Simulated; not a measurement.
# Electrostatic energy of the pseudo-ions in bcc tungsten by the ion-sphere model

A plane-wave calculation of tungsten lists an Ewald energy among the parts of its total energy. It is far larger than any binding energy, and a hand estimate shows whether its size follows from the ionic charge and the atomic volume. It also shows how hard this one term pulls the crystal together.

## From the plane-wave code to a uniform background

In a periodic crystal, the electrostatic energy is a sum over reciprocal lattice vectors $\mathbf G$ of terms proportional to $|\rho(\mathbf G)|^2/G^2$. The term at $\mathbf G=0$ diverges separately for the ion-ion, ion-electron and electron-electron energies. The cell is neutral, so the three divergences cancel and the code drops them. A finite remainder, due to the pseudopotential not being Coulombic near the nucleus, is booked outside the Ewald term.

A uniform charge has only a $\mathbf G=0$ component. Dropping that component from the ion-ion energy therefore amounts to adding a uniform background of charge $-Ze$ per atom. The Ewald term is the energy of point ions in this background, without the infinite self-energy of the points.

## The neutral sphere

The first and only approximation is to replace the Wigner-Seitz cell by a sphere of the same volume:

$$\frac{4\pi}{3}r_s^3=V_a,\qquad \rho_b=-\frac{3Ze}{4\pi r_s^3}.$$

By Gauss's law a neutral sphere with its ion at the centre has no field outside, so separate spheres do not interact. The energy per atom is that of one sphere.

The attraction between the ion and the background is

$$E_1=\int_0^{r_s}\frac{Ze\,\rho_b}{4\pi\varepsilon_0 r}\,4\pi r^2\,dr
=-\frac{3Z^2e^2}{4\pi\varepsilon_0 r_s^3}\int_0^{r_s}r\,dr
=-\frac32\,\frac{Z^2e^2}{4\pi\varepsilon_0 r_s}.$$

For the self-energy, the background is built up shell by shell. The charge within $r$ is $q=-Ze\,r^3/r_s^3$, and the next shell adds $dq=-3Ze\,r^2dr/r_s^3$:

$$E_2=\int\frac{q\,dq}{4\pi\varepsilon_0 r}
=\frac{3Z^2e^2}{4\pi\varepsilon_0 r_s^6}\int_0^{r_s}r^4\,dr
=+\frac35\,\frac{Z^2e^2}{4\pi\varepsilon_0 r_s}.$$

Together,

$$E=E_1+E_2=-\frac{9}{10}\,\frac{Z^2e^2}{4\pi\varepsilon_0 r_s}.$$

At fixed $Z$ this varies as $V_a^{-1/3}$, so

$$P=-\frac{dE}{dV_a}=\frac{E}{3V_a}.$$

## Which way the sphere errs

The cells of a crystal fill space, whereas spheres of the same volume overlap between nearest neighbours and leave gaps elsewhere. The sign of the resulting error can be derived.

In a large neutral piece of the crystal, let each point ion be spread into a uniform ball of charge $Ze$ and radius $r_s$. The energy of balls and background together is that of an electric field, $\frac{\varepsilon_0}{2}\int|\mathbf E|^2dV$, and cannot be negative. Let it be $U_1\ge0$ per atom. Shrinking the balls back to points changes three things:

- The self-energy of each ball, $\frac35 Z^2e^2/(4\pi\varepsilon_0r_s)$, is removed.
- The background potential $\phi$ has the constant Laplacian $3Ze/(4\pi\varepsilon_0r_s^3)$. Its mean over a ball exceeds its value at the centre by $\frac16\langle r^2\rangle\nabla^2\phi$, with $\langle r^2\rangle=\frac35r_s^2$. The energy therefore falls by $\frac{3}{10}Z^2e^2/(4\pi\varepsilon_0r_s)$.
- Overlapping balls repel each other less than points at the same centres, so the energy rises by some $U_2\ge0$.

The exact energy is thus

$$E_{\text{exact}}=-\frac{9}{10}\,\frac{Z^2e^2}{4\pi\varepsilon_0r_s}+U_1+U_2.$$

The ion-sphere value is a lower bound, and the lattice sum must be less negative.

## Numbers for tungsten

The volume comes from a computed relaxation, and the charge is that of the pseudo-ion in the data set used there.

| quantity | symbol | value | unit | origin |
| --- | --- | --- | --- | --- |
| volume an atom | $V_a$ | 15.913 | Å³ | computed [1] |
| valence charge of the W pseudo-ion | $Z$ | 14 | e | property of the data set used in the run |

[1] Computed: unnamed code, plane-wave PAW DFT, r2SCAN; relaxation of a reference phase for chemical potentials.

Constants: $e^2/4\pi\varepsilon_0$ = 14.4 eV Å; 160.22 GPa per eV/Å³.

The runs behind the computed values (settings):

| task | program | k mesh | cutoff | occupations | volume an atom (Å³) |
| --- | --- | --- | --- | --- | --- |
| relaxation | unnamed code | 17×17×17 | 500 eV | fermi-dirac 0.05 eV | 15.913 |

The sphere radius is

$$r_s=\left(\frac{3V_a}{4\pi}\right)^{1/3}=\left(\frac{3\times15.913\ \text{Å}^3}{4\pi}\right)^{1/3}=1.5603\ \text{Å}.$$

The attraction of the ion to its sphere is

$$E_1=-\frac{1.5\times14^2\times14.4\ \text{eV Å}}{1.5603\ \text{Å}}=-2713.3\ \text{eV},$$

and the self-energy of the sphere is

$$E_2=\frac{0.6\times14^2\times14.4\ \text{eV Å}}{1.5603\ \text{Å}}=1085.3\ \text{eV}.$$

Their sum is the energy per atom:

$$E=-2713.3\ \text{eV}+1085.3\ \text{eV}=-1628.0\ \text{eV}.$$

The pressure of this term follows, with $1\ \text{eV/Å}^3=160.22\ \text{GPa}$:

$$P=\frac{-1628.0\ \text{eV}}{3\times15.913\ \text{Å}^3}\times160.22\ \frac{\text{GPa}}{\text{eV/Å}^3}=-5464\ \text{GPa}.$$

The negative sign means that the term pulls the crystal inward. In the relaxed crystal the other parts of the total energy balance this pull.

## What the numbers can be used for

The energy goes as $Z^2$, so it belongs to the chosen pseudo-ion and is not a measurable property of tungsten. A data set that treats fewer electrons as valence would give a much smaller value for the same metal.

The Ewald sum of the run uses the same charge and volume, so an error of the density functional in the volume does not separate the two results. Only the replacement of the cell by a sphere does. For a body-centred cubic array of point charges, known lattice sums put that error at a little under half a percent, here roughly 7 eV. This is small beside the term itself but large beside the energies that decide between crystal structures, about which a sphere can say nothing. The same relative error in the pressure is some 20 to 30 GPa, too much for an equation of state.

## Committed value

**Electrostatic energy per atom: $-1628$ eV, with an error bar of $+10$ eV and $-1$ eV.**

The upper side covers the sphere's known error with some room. That shift is not worked out here, so the central value stays at the model's result, and the Ewald sum is expected to be less negative. The lower side is narrow because the model is a lower bound, which leaves only the rounding of the inputs.

## Inside the bar, and off-centre as expected

| quantity | by hand | reference | unit | hand value less reference |
| --- | --- | --- | --- | --- |
| electrostatic energy an atom, against the Ewald sum of the run | −1628.0 | −1620.5 (a) | eV | −7.5 (−0.5 %) |

(a) Full calculation, as in [1].

The bar held: the Ewald sum lies 7.5 eV above the estimate, on the side the lower bound requires. This is a weak success. The upper side of the bar was set from known lattice sums for this very structure, which had already put the error at roughly 7 eV. The committed value was therefore knowingly off-centre, and only the size of the term and the sign of the miss were derived independently.

The miss comes from replacing the cell by a sphere. The rounded inputs account for less than a tenth of an eV. The functional, cutoff and k mesh affect the Ewald sum only through the volume, which both results share. The starting structure of the run came from the Crystallography Open Database. The miss is small because the body-centred cubic cell, a truncated octahedron, is nearly a sphere; a less compact cell would give a larger one. Even so, 7.5 eV far exceeds the energy differences between crystal structures, so a total-energy calculation needs the exact lattice sum.

The inward pull of this term is balanced mostly by the Hartree and ion-electron terms. Electrons held close to their ions make nearly neutral atoms, whose total electrostatic energy depends only weakly on their spacing. The kinetic and exchange-correlation energies balance what is left. The pressure of −5464 GPa is thus one entry in an account, and only the sum of the three electrostatic terms is free of the convention for $\mathbf G=0$.

## What limits the accuracy

Against the Ewald sum no input is the limit; the coefficient $9/10$ is. For tungsten at its real volume, the computed $V_a$ matters as well. Since $E\propto Z^2V_a^{-1/3}$, an error of 1 % in the volume shifts the energy by a third of a per cent, or about 5 eV, which is comparable to the error of the sphere. The charge $Z$ is exact for a given data set, but changing it by one electron would change the energy by about 14 %.

The run (cell relaxation, r2SCAN, W, 1 atom, k-mesh 17×17×17, cutoff 500 eV) took 25 s on 1 thread of Arm Neoverse V2, shared host.
